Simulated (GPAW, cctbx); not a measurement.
# Bonding in TiC as X-rays see it

Aim: compute the bonding part of the density of TiC, find which reflections carry it, and see how it biases an ordinary refinement.

**Measured cell.** a = 4.3219 Å at 300 K, by powder XRD, Rietveld (“Structure, Morphology, Heat Capacity, and Electrical Transport Properties of Ti3(Al,Si)C2 Materials”, 2021, pmc:8230697).

The structure was built from the rock-salt structure type, with a starting volume within about 10 % of a database entry's, and then relaxed; it need not be the stable form. All numbers below are calculated, apart from the measured values cited.

### 1. Find the equilibrium geometry

The density hangs on the geometry, so cell and atoms are relaxed first, with the symmetry held. The cutoff is set higher than for the density because stress converges slowly with plane waves.

Settings: GPAW 26.7.0, PBE, 670 eV, 7×7×7 k-points, Fermi–Dirac width 0.1 eV, BFGS to 0.03 eV/Å.

```text
cell
1.0
     0.000000000    2.231313814    2.231313814
     2.231313814    0.000000000    2.231313814
     2.231313814    2.231313814    0.000000000
Ti C
1 1
Direct
0.000000000 0.000000000 0.000000000
0.500000000 0.500000000 0.500000000
```

```console
$ OMP_NUM_THREADS=1 mpirun -n 4 gpaw python run.py > gpaw.log
```

```text
BFGS:    0      -17.439254        1.278355
BFGS:    1      -17.495964        0.900829
BFGS:    2      -17.542339        0.095580
BFGS:    3      -17.543771        0.006038
cell  3.0659 3.0659 3.0659  60.00 60.00 60.00
volume 20.377 A^3, largest force 0.000 eV/A, largest stress 0.09 GPa
```

After 3 steps the volume has changed by -8.3 % and the energy by -0.105 eV; the largest stress left is 0.09 GPa. It took 8.4 s on 4 cores of Arm Neoverse V2 (shared host), peak memory 0.68 GiB.

Relaxed structure: Fm-3m (no. 225), a = 4.3358 Å, b = 4.3358 Å, c = 4.3358 Å, α = 90.00°, β = 90.00°, γ = 90.00°.

```csv
atom,mult.,x,y,z
Ti1,4,0,0,0
C1,4,1/2,0,0
```

The relaxed a is +0.3 % from the measured value; the calculation has no thermal expansion or zero-point motion.

### 2. Density and charge transfer

X-rays see the whole electron density, so the PAW density is rebuilt with its core regions. Subtracting spherical free atoms from the same code cancels the cores and leaves the deformation density Δρ, the part due to bonding.

Settings: PBE, 550 eV, 9×9×9 k-points, Fermi–Dirac width 0.1 eV; primitive cell of 2 atoms.

```console
$ OMP_NUM_THREADS=1 mpirun -n 4 gpaw python run.py > gpaw.log
```

```text
|iter:   1|       0s |  -19.798589 | -0.51 |       |
|iter:   2|       0s |  -18.941052 | -2.06 | -0.79 |
|iter:   3|       0s |  -17.512225 | -0.87 | -0.87 |
...
|iter:   7|       1s |  -17.508548c| -5.93 | -3.39 |
|iter:   8|       2s |  -17.508554c| -6.54 | -3.70 |
|iter:   9|       2s |  -17.508554c| -7.69c| -4.92c|
```

```text
grid (36, 36, 36)  electrons 28.000  moved by bonding 0.495 e
deformation density beyond 0.5 A of the nuclei: max 0.142, min -0.194 e/A^3
atom        x       y       z   Voronoi charge  moment
Ti1    0.0000  0.0000  0.0000      0.393       0.00
C 2    0.5000  0.5000  0.5000     -0.393       0.00
mean inner potential of superposed free atoms 25.658 V
total magnetic moment 0.000 muB
```

Deformation density in a plane through the shortest contact of the Ti atom at the origin, in 0.01 e/Å³ (clipped at ±99); x from -1.6 to 3.8 Å, y from 2.4 down to -2.4 Å:

```text
  0   3   9   8   .   .   8   8   3   0   .   .   0   2   8   8
  5   4   9   7   .   .   8   9   4   6   .   .   5   3   9   8
 -9  -2   5   8   8   8   8   4  -2  -9   4   5  -9  -3   4   7
 -1  -2   0   4   8   8   4   0  -2  -1   4   5  -1  -2   0   3
  6   1  -3  -4   3   2  -4  -3   2   6   9  10   6   2  -2  -4
  8   6  -1  -9   .   .  -9   0   6   8   .   .   8   7   0  -8
  8   9   5  15   .   .  14   5  10   8   .   .   7  10   5  13
  8   6  -1  -9   .   .  -9   0   6   8   .   .   8   7   0  -8
  6   1  -3  -4   3   2  -4  -3   2   6   9  10   6   2  -2  -4
 -1  -2   0   4   8   8   4   0  -2  -1   4   5  -1  -2   0   3
 -9  -2   5   8   8   8   8   4  -2  -9   3   5  -9  -3   4   7
  5   4   9   7   .   .   8   9   4   5   .   .   6   4   9   8
  0   3   9   7   .   .   8   8   3   0   .   .   0   2   8   8
```

Atoms in or within 0.15 Å of the plane: Ti (2.2, 2.2), Ti (2.2, -2.2), Ti (0.0, 0.0), C (2.2, 0.0), C (0.0, 2.2), C (0.0, -2.2) Å. Dots mark points within about 0.45 Å of a nucleus; large values next to them are atomic features.

C gains most (-0.39 e) and Ti loses most (+0.39 e), as electronegativity suggests. Such charges fall far short of formal ones, since overlapping free atoms already put density on their neighbours. Along the shortest contact from the Ti atom at the map's origin, Ti–C at 2.17 Å, Δρ is +0.08 e/Å³ at the midpoint; the highest value on the line, +0.17, lies at the edge of the range, 0.5 Å from Ti, and is an atomic rather than a bond feature: a modest build-up. At the midpoints of other shortest contacts it is -0.01 (Ti–Ti, 3.07 Å) e/Å³. Point values carry grid noise of about 0.01 e/Å³. The run needed 9 iterations, 6.2 s.

### 3. From the density to structure factors

The Fourier components of Δρ, added to those of the free atoms, give the static X-ray structure factors; the Mott–Bethe relation turns them into the Fourier components V of the potential that fast electrons feel.

```text
static structure factors of the conventional cell: F in electrons, V (Mott-Bethe) in volts
   h  k  l      d  |F| table  |F| free   |F| DFT   change   |V| free  |V| DFT  change %
   1  1  1  2.5033    49.972    49.741    48.373   -1.367     5.025    5.507      9.6
   0  2  0  2.1679    73.180    73.015    73.404    0.389    10.303   10.200     -1.0
   0  2  2  1.5329    59.368    59.377    59.104   -0.273     6.954    6.990      0.5
   1  3  1  1.3073    36.815    36.830    37.007    0.177     2.611    2.594     -0.7
   2  2  2  1.2516    51.256    51.356    50.987   -0.369     5.342    5.375      0.6
   0  4  0  1.0840    45.969    46.104    46.450    0.345     4.354    4.331     -0.5
   1  3  3  0.9947    29.708    29.806    29.702   -0.104     1.902    1.908      0.3
   0  4  2  0.9695    42.339    42.459    42.513    0.054     3.676    3.673     -0.1
```

The largest X-ray change is -1.37 e on 111, 2.7 % of |F|. For electrons V goes as (Z − F)/g², so a change of F counts against Z − F, which is small at low angle and wherever the atoms' terms cancel: |V| of 111 moves by +9.6 % (5.03 to 5.51 V) against -2.7 % in |F|. The tabulated Hartree–Fock atoms differ from the free DFT atoms by up to 0.23 e, so the choice of reference atom matters too.

### 4. Which functional?

The same geometry is run with other functionals, to see whether the bonding signal is larger than the spread between approximations. Free atoms are LDA for LDA and PBE otherwise; meta-GGAs and hybrids keep PBE cores. Any other changed setting is in the row's label.

```csv
run,ΔF 111 (e),ΔF 020 (e),ΔF 222 (e),q(C) (e),moved (e),time
PBE,-1.367,+0.389,-0.369,-0.393,0.495,6.2 s
LDA,-1.328,+0.398,-0.375,-0.377,0.480,5.8 s
revPBE,-1.369,+0.387,-0.378,-0.399,0.499,6 s
r2SCAN,-1.506,+0.412,-0.453,-0.442,0.553,11 s
PBE 300 eV,-1.319,+0.314,-0.436,-0.383,0.487,4.4 s
PBE 750 eV,-1.367,+0.390,-0.369,-0.394,0.494,6.3 s
PBE 3×3×3,-1.344,+0.352,-0.319,-0.385,0.465,4.7 s
PBE 150 eV (unsound),-1.251,-0.576,-1.548,-0.313,0.640,3.7 s
```

At the base's settings ΔF(111) spans -1.506 to -1.328 e, a spread of 13 % of the PBE value; over the three listed reflections the spread is at most 23 %, so sign and size hold across the functionals. The run marked unsound (cutoff far too low) misses ΔF(111) by 0.116 e. Times are from shared hosts.

### 5. What a spherical-atom refinement makes of it

Routine crystallography fits spherical atoms. To see the bias, intensities are simulated from tabulated atoms plus the DFT change ΔF, so that bonding alone can misfit (940 reflections of the full sphere, merged to the counts below, to 0.45 Å, 0.5 % proportional noise plus counting noise, assumed isotropic U as listed, Δρ smeared by the mean U) and refined with cctbx over different ranges.

| range | data | R1 | GooF | U Ti1 (true 0.0066) | U C1 (true 0.0093) | largest shift (Å) | Δρ max, min (e/Å³) |
| --- | --- | --- | --- | --- | --- | --- | --- |
| all data | 40 | 0.0048 | 3.77 | 0.0065 | 0.0093 | 0.0000 | 0.12, -0.18 |
| low resolution, d > 0.84 | 9 | 0.0083 | 7.41 | 0.0060 | 0.0089 | 0.0000 | 0.11, -0.10 |
| high order, d < 0.75 | 28 | 0.0025 | 1.40 | 0.0065 | 0.0093 | 0.0000 | 0.12, -0.08 |
| occupancies free, d > 0.7 | 15 | 0.0059 | 5.67 | 0.0064 | 0.0104 | 0.0000 | 0.10, -0.14 |

With all data GooF is 3.77, so the misfit of spherical atoms stands above the noise; the top residual peak lies 0.85 Å from C and 1.32 Å from Ti. No U is off by more than 3 s.u. at low resolution. Symmetry fixes every coordinate, so the shifts are zero by construction. With Ti1 held at 1 and the scale free, the other occupancies refine to C1 1.034(0.021), within three s.u. of full.

### 6. Answer

Bonding moves 0.49 e in the primitive cell of TiC and changes the structure factors of the conventional cell in the table above by at most 1.37 e (111, 2.7 %). The shortest bond, Ti–C, has Δρ = +0.08 e/Å³ at its midpoint. At the base's settings ΔF(111) spans -1.506 to -1.328 e, a spread of 13 % of the PBE value; over the three listed reflections the spread is at most 23 %, so sign and size hold across the functionals. With all data GooF is 3.77, so the misfit of spherical atoms stands above the noise. Limits: static density, frozen cores, no spin–orbit coupling.

[Outputs are excerpts: Python notices, other lines and further rows are left out; steps that failed or that the build refused (PBEsol, TPSS) are not shown.]

[Logs are printed without paths, hosts, clocks, repeated set-up lines and the standing remarks that a program may print on its own settings, such as how far it seeks lower states.]
